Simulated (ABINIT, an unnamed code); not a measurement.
## MgS (F-43m): elastic constants by linear response

How stiff is MgS (F-43m), and how do its ions respond?

Calculated with ABINIT 10.8.3; DFT LDA, scalar-relativistic, plane waves, PseudoDojo norm-conserving pseudopotentials.

Report form: the programs' logs are mostly left out.

## (1) Starting point

It takes space group F-43m (No. 216, cubic). The conventional cell has a = 5.666 Å, b = 5.666 Å, c = 5.666 Å, α = 90.00°, β = 90.00°, γ = 90.00°. Nearest to Mg lie 4 S at 2.45 Å. Nearest to S lie 4 Mg at 2.45 Å. Farther neighbours and most contacts between anions are not listed.

Structure file:

```cif
data_structure
_symmetry_space_group_name_H-M 'F-43m'
_symmetry_Int_Tables_number 216
_cell_length_a 5.6662
_cell_length_b 5.6662
_cell_length_c 5.6662
_cell_angle_alpha 90.000
_cell_angle_beta 90.000
_cell_angle_gamma 90.000
_cell_volume 181.92
loop_
_atom_site_label
_atom_site_type_symbol
_atom_site_symmetry_multiplicity
_atom_site_Wyckoff_symbol
_atom_site_fract_x
_atom_site_fract_y
_atom_site_fract_z
_atom_site_occupancy
Mg1 Mg 4 a 0.00000 0.00000 0.00000 1
S1 S 4 c 0.75000 0.25000 0.75000 1
```

## (2) A first look

A first run with smearing and empty bands tells whether the crystal has a gap, which decides between fixed occupations and smearing later on.

File probe.abi:

```
# ground state
tolvrs 1.0d-08
prtden 1
prtwf 1

# basis, mesh and filling
ecut 51.0
ecutsm 3.0
ngkpt 6 6 6
nshiftk 1
shiftk 0.0 0.0 0.0
istwfk *1
occopt 7
tsmear 0.005
nband 14
nstep 100
diemac 9.0
prtebands 0
prtgsr 0
useylm 1

# cell and atoms
acell 3*1.0 Angstrom
rprim 
    -2.83312005 0.0 2.83312005
    0.0 2.83312005 2.83312005
    -2.83312005 2.83312005 0.0
ntypat 2
znucl 12 16
natom 2
typat 1 2
xred 
    0.0 0.0 0.0
    0.75 0.75 0.75
pp_dirpath "./pseudo"
pseudos "Mg.upf, S.upf"
```

Command:

```sh
$ OMP_NUM_THREADS=1 mpirun -n 4 abinit probe.abi > probe.log
```

This step gave:

```
volume per atom   : 22.74 Å³
pressure          : -2.118 GPa
gap on the k-mesh : 3.166 eV
```

A gap of 3.2 eV opens on this mesh, so the crystal is taken as an insulator.

## (3) Relaxation

The harmonic expansion needs vanishing forces, and a free crystal bears no stress, so cell and atoms are brought to rest. Stress is more sensitive to the basis than forces are: the last 3 Ha under the cutoff are smoothed with ecutsm.

File relax.abi:

```
# relaxation
ionmov 2
optcell 2
dilatmx 1.08
ntime 40
tolmxf 1.0d-05
tolvrs 1.0d-14
prtwf 0
prtden 0
chksymtnons 0

# basis, mesh and filling
ecut 51.0
ecutsm 3.0
ngkpt 8 8 8
nshiftk 1
shiftk 0.0 0.0 0.0
istwfk *1
occopt 1
nband 8
nstep 100
diemac 9.0
prtebands 0
prtgsr 0
useylm 1

# cell and atoms
acell 3*1.0 Angstrom
rprim 
    -2.83312005 0.0 2.83312005
    0.0 2.83312005 2.83312005
    -2.83312005 2.83312005 0.0
ntypat 2
znucl 12 16
natom 2
typat 1 2
xred 
    0.0 0.0 0.0
    0.75 0.75 0.75
pp_dirpath "./pseudo"
pseudos "Mg.upf, S.upf"
```

Command:

```sh
$ OMP_NUM_THREADS=1 mpirun -n 4 abinit relax.abi > relax.log
```

Relaxation path:

```csv
step,energy less that of the first step (eV),largest force (eV/Å),volume (Å³)
1,0.0000,0.0000,45.48
2,-0.0036,0.0000,45.19
3,-0.0114,0.0000,43.75
4,-0.0114,0.0000,43.82
5,-0.0114,0.0000,43.82
```

```
conventional cell, symmetrised  before  after  change
                         a (Å)   5.666  5.596  -1.2 %
                         b (Å)   5.666  5.596  -1.2 %
                         c (Å)   5.666  5.596  -1.2 %
              volume (Å³/atom)   22.74  21.91  -3.7 %
```

Final coordinates:

```xyz
2
Lattice="-2.7981 0.0000 2.7981 0.0000 2.7981 2.7981 -2.7981 2.7981 0.0000" Properties=species:S:1:pos:R:3 pbc="T T T"
Mg    0.0000    0.0000    0.0000
S    -4.1972    4.1972    4.1972
```

This step gave:

```
volume per atom : 21.91 Å³
pressure        : -5.68e-6 GPa
```

The volume changes by -3.7 % in this run and stands -3.7 % from the first cell.

## (4) Ground state

First-order wavefunctions inherit every error of the ground state, hence the very tight tolvrs. The mesh is shifted off Γ, since shifted meshes converge sums over the zone faster. ecutsm smooths the kinetic energy at the cutoff, which the strain response needs since the basis changes with the cell.

File gs.abi:

```
# ground state
tolvrs 1.0d-16
prtden 1
prtwf 1

# basis, mesh and filling
ecut 51.0
ecutsm 3.0
ngkpt 6 6 6
nshiftk 4
shiftk 
    0.5 0.5 0.5
    0.5 0.0 0.0
    0.0 0.5 0.0
    0.0 0.0 0.5
istwfk *1
occopt 1
nband 8
nstep 100
diemac 9.0
prtebands 0
prtgsr 0
useylm 1

# cell and atoms
acell 3*1.0 Angstrom
rprim 
    -2.798123048 0.0 2.798123048
    0.0 2.798123048 2.798123048
    -2.798123048 2.798123048 0.0
ntypat 2
znucl 12 16
natom 2
typat 1 2
xred 
    0.0 0.0 0.0
    0.75 0.75 0.75
pp_dirpath "./pseudo"
pseudos "Mg.upf, S.upf"
```

Command:

```sh
$ OMP_NUM_THREADS=1 mpirun -n 4 abinit gs.abi > gs.log
```

This step gave:

```yaml
pressure: -2.11e-4 GPa
```

The cell stands at -2.1e-4 GPa, close enough for phonons.

## (5) Empty bands

Empty bands on the ground state's density check that the gap assumed so far is there in this cell.

File gap.abi:

```
# empty bands on the ground state's density
iscf -2
getden_filepath "gso_DEN"
tolwfr 1.0d-12
nbdbuf 2
prtwf 0

# basis, mesh and filling
ecut 51.0
ecutsm 3.0
ngkpt 8 8 8
nshiftk 1
shiftk 0.0 0.0 0.0
istwfk *1
occopt 1
nband 12
nstep 100
diemac 9.0
prtebands 0
prtgsr 0
useylm 1

# cell and atoms
acell 3*1.0 Angstrom
rprim 
    -2.798123048 0.0 2.798123048
    0.0 2.798123048 2.798123048
    -2.798123048 2.798123048 0.0
ntypat 2
znucl 12 16
natom 2
typat 1 2
xred 
    0.0 0.0 0.0
    0.75 0.75 0.75
pp_dirpath "./pseudo"
pseudos "Mg.upf, S.upf"
```

Command:

```sh
$ OMP_NUM_THREADS=1 mpirun -n 4 abinit gap.abi > gap.log
```

Numbers from this step:

```yaml
gap_on_the_k_mesh: 3.352 eV
```

In this cell the gap on the mesh is 3.4 eV, direct, so fixed occupations hold.

## (6) Linear response at Γ

The derivative of the wavefunctions by k comes first, since the response to a field is built on it; then the field and the displacements that symmetry doesn't supply are solved at q = 0. Strain perturbations add the elastic and piezoelectric tensors.

It reads the wavefunctions written in step 4.

File dfpt_gamma.abi:

```
ndtset 2

# common to the responses
getwfk_filepath "gso_WFK"
kptopt 2
nqpt 1
qpt 0.0 0.0 0.0
asr 0
chneut 0

# d/dk
rfelfd1 2
rfdir1 1 1 1
iscf1 -3
tolwfr1 1.0d-20

# displacements, field, strain
rfphon2 1
rfatpol2 1 2
rfdir2 1 1 1
rfelfd2 3
getddk2 1
rfstrs2 3
tolvrs2 1.0d-10
prtwf2 0

# basis, mesh and filling
ecut 51.0
ecutsm 3.0
ngkpt 6 6 6
nshiftk 4
shiftk 
    0.5 0.5 0.5
    0.5 0.0 0.0
    0.0 0.5 0.0
    0.0 0.0 0.5
istwfk *1
occopt 1
nband 8
nstep 100
diemac 9.0
prtebands 0
prtgsr 0
useylm 1

# cell and atoms
acell 3*1.0 Angstrom
rprim 
    -2.798123048 0.0 2.798123048
    0.0 2.798123048 2.798123048
    -2.798123048 2.798123048 0.0
ntypat 2
znucl 12 16
natom 2
typat 1 2
xred 
    0.0 0.0 0.0
    0.75 0.75 0.75
pp_dirpath "./pseudo"
pseudos "Mg.upf, S.upf"
```

Command:

```sh
$ OMP_NUM_THREADS=1 mpirun -n 4 abinit dfpt_gamma.abi > dfpt_gamma.log
```

Numbers from this step:

| Quantity | Value |
| --- | --- |
| miss of the charge sum rule | 2.32e-5 e |
| largest acoustic frequency at the zone centre before the sum rule | 2.14 cm⁻¹ |
| highest optical zone-centre mode (no LO-TO term) | 343.3 cm⁻¹ |
| lowest optical zone-centre mode | 343.3 cm⁻¹ |
| mean high-frequency dielectric constant | 4.202 |
| largest Born charge in size (third of the trace) | 1.874 e |

Born charge (rows field, columns displacement), before the sum rule (e), principal values of the symmetric part by kind of site:

| atom | atoms with these values | low | middle | high | mean |
| --- | --- | --- | --- | --- | --- |
| Mg1 | 1 | 1.87 | 1.87 | 1.87 | 1.87 |
| S2 | 1 | -1.87 | -1.87 | -1.87 | -1.87 |

In full for Mg1:

```
1.87 0.00 0.00
0.00 1.87 0.00
0.00 0.00 1.87
```

High-frequency dielectric tensor:

```
4.20 0.00 0.00
0.00 4.20 0.00
0.00 0.00 4.20
```

The acoustic modes at Γ come out as far as 2.1 cm⁻¹ from zero, where they should vanish, a small numerical error; the Born charges miss their sum rule by 2.3e-5 e, which is good.

## (7) Modes with the sum rule

anaddb reads the merged derivatives, imposes the acoustic sum rule and charge neutrality, and adds the LO-TO term along chosen directions. Relaxed-ion constants follow from the clamped ones, the internal strain and the force constants.

File anaddb.abi:

```
ddb_filepath "gamma_DDB"
output_file "anaddb.abo"
outdata_prefix "anaddb"
asr 1
chneut 1
enunit 2
eivec 1
nph1l 1
qph1l 0.0 0.0 0.0 1.0
dieflag 3
nph2l 3
qph2l 
    1.0 0.0 0.0 0.0
    0.0 0.0 1.0 0.0
    1.0 1.0 1.0 0.0
elaflag 3
instrflag 1
piezoflag 3
```

File mrgddb.in:

```
gamma_DDB
merged
2
dfpt_gammao_DS2_DDB
gso_DDB
```

Command:

```sh
$ mrgddb < mrgddb.in > mrgddb.log
$ OMP_NUM_THREADS=1 anaddb anaddb.abi > anaddb.log
```

Numbers from this step:

```yaml
miss_of_the_charge_sum_rule: 2.30e-5 e
mean_static_dielectric_constant: 6.623
highest_mode_moved_by_the_lo_to_term: 431.0 cm⁻¹
```

No LO-TO term; unit eigenvectors of the mass-weighted matrix, from anaddb's displacements. The modes at Γ (shares of kinetic energy by element, %):

```
mode  frequency (cm⁻¹)  symmetry  Mg %  S %
   1               0.0  acoustic    43   57
   2               0.0  acoustic    43   57
   3               0.0  acoustic    43   57
   4             343.3        T2    57   43
   5             343.3        T2    57   43
   6             343.3        T2    57   43
```

Displacements in mode 4 (343.3 cm⁻¹), the largest set to 1:
```
Mg1  0.00  0.00 -1.00
S2   0.00  0.00  0.76
```

Trace of the oscillator strength, degenerate modes summed. Infrared lines, with heights relative to the strongest:

```
position (cm⁻¹)  lines merged  IR intensity, relative
            343             3                     100
```

Static dielectric tensor (ions relaxed, fixed cell):

```
6.62 0.00 0.00
0.00 6.62 0.00
0.00 0.00 6.62
```

C, clamped ions (GPa):

```
74.59 54.79 54.79  0.00  0.00  0.00
54.79 74.59 54.79  0.00  0.00  0.00
54.79 54.79 74.59  0.00  0.00  0.00
 0.00  0.00  0.00 55.95  0.00  0.00
 0.00  0.00  0.00  0.00 55.95  0.00
 0.00  0.00  0.00  0.00  0.00 55.95
```

C, relaxed ions (GPa):

```
74.59 54.79 54.79  0.00  0.00  0.00
54.79 74.59 54.79  0.00  0.00  0.00
54.79 54.79 74.59  0.00  0.00  0.00
 0.00  0.00  0.00 28.80  0.00  0.00
 0.00  0.00  0.00  0.00 28.80  0.00
 0.00  0.00  0.00  0.00  0.00 28.80
```

Piezoelectric e, clamped ions (C/m²). Tensor:

```csv
field along,xx,yy,zz,yz,xz,xy
x,0,0,0,-0.4261,0,0
y,0,0,0,0,-0.4261,0
z,0,0,0,0,0,-0.4261
```

Piezoelectric e, relaxed ions (C/m²). Tensor:

```
field along  xx  yy  zz      yz      xz      xy
          x   0   0   0  0.3368       0       0
          y   0   0   0       0  0.3368       0
          z   0   0   0       0       0  0.3368
```

The rule moves no optical mode by more than 0.1 cm⁻¹.

## (8) Finite strains in the unnamed code

Finite strains of the cell give the same constants by another road.

This step: DFT LDA, scalar-relativistic, plane waves, PseudoDojo norm-conserving pseudopotentials (unnamed code).

File input.yaml:

```yaml
crystal:
  lattice:
    - [-2.7981230482, 0.0, 2.7981230482]
    - [0.0, 2.7981230482, 2.7981230482]
    - [-2.7981230482, 2.7981230482, 0.0]
  atoms:
    - { symbol: Mg, position: [0.0, 0.0, 0.0] }
    - { symbol: S, position: [0.75, 0.75, 0.75] }
kpoints:
  mp_grid: { grid: [8, 8, 8] }
hamiltonian:
  xc: lda
  pseudopotentials: { kind: nc, accuracy: standard }
scf:
  occupations: { method: fixed }
output:
  forces: true
  stress: true
  eigenvalues: true
basis:
  ecutwfc: 1387.781
elastic:
  mode: relaxed_ion
```

Command:

```sh
$ dft run input.yaml --threads 4 --pin off --max-ram 16384MiB --backend cpu --events-out ev --progress --plain --runs-dir out
```

Elapsed: 60 s, on 4 threads; peak memory 0.55 GiB; 3.9 min of CPU time.

Numbers from this step:

```
pressure : -9.26e-4 GPa
```

The Voigt bulk modulus by finite strains is 61.39 GPa.

## (9) Side by side

The two runs side by side. Further quantities:

| quantity | ABINIT | unnamed code |
| --- | --- | --- |
| C11 (GPa) | 74.59 | 74.59 |
| C12 (GPa) | 54.79 | 54.78 |
| C13 (GPa) | 54.79 | 54.78 |
| C22 (GPa) | 74.59 | 74.59 |
| C23 (GPa) | 54.79 | 54.78 |
| C33 (GPa) | 74.59 | 74.59 |
| C44 (GPa) | 28.8 | 28.8 |
| C55 (GPa) | 28.8 | 28.8 |
| C66 (GPa) | 28.8 | 28.8 |

## (10) Summary of results

* space group after relaxation: F-43m
* volume per atom: 21.9 Å³
* highest optical zone-centre mode (no LO-TO term): 343.3 cm⁻¹
* highest mode moved by the LO-TO term: 431.0 cm⁻¹
* mean high-frequency dielectric constant: 4.20
* largest Born charge in size (third of the trace): 1.87 e
* mean static dielectric constant: 6.62
* C11, C33, C44, C12 (relaxed ions): 74.59, 74.59, 28.8, 54.79 GPa
* imaginary optical modes at the zone centre (no q mesh in this session): none

**Reading.** MgS (F-43m) has a bulk modulus of 61.39 GPa (Voigt mean, relaxed ions). Its largest piezoelectric constant is 0.34 C/m² in size. At the LDA level the optical modes of MgS (F-43m) at the zone centre (no LO-TO term) lie at 343 cm⁻¹. Along the directions run, the highest mode that the macroscopic field moves lies at 431 cm⁻¹. Lattice motion raises the mean dielectric constant from 4.202 to 6.623. Letting the ions relax under strain lowers the stiffness by up to 27 GPa. Strain response and finite strains agree within 0.0 % of the largest constant. The Born charge of Mg is 1.874 e against a formal charge of +2, close to the ionic value. The Lyddane-Sachs-Teller relation holds: (ωLO/ωTO)² is 1.58 and ε₀/ε∞ is 1.58. These are harmonic frequencies at zero temperature: anharmonic shifts and linewidths and thermal expansion are left out. The structure comes from a database and need not be the phase that is stable at ambient conditions.

[Host names and launcher messages were left out of these logs when they were recorded.]

[Logs are printed without paths, hosts, clocks, repeated set-up lines and the standing remarks that a program may print on its own settings, such as how far it seeks lower states.]

[Hosts, paths, dates, database ids (printed as entryN), source tags and the programs' standing remarks are cut or masked in the printed files.]
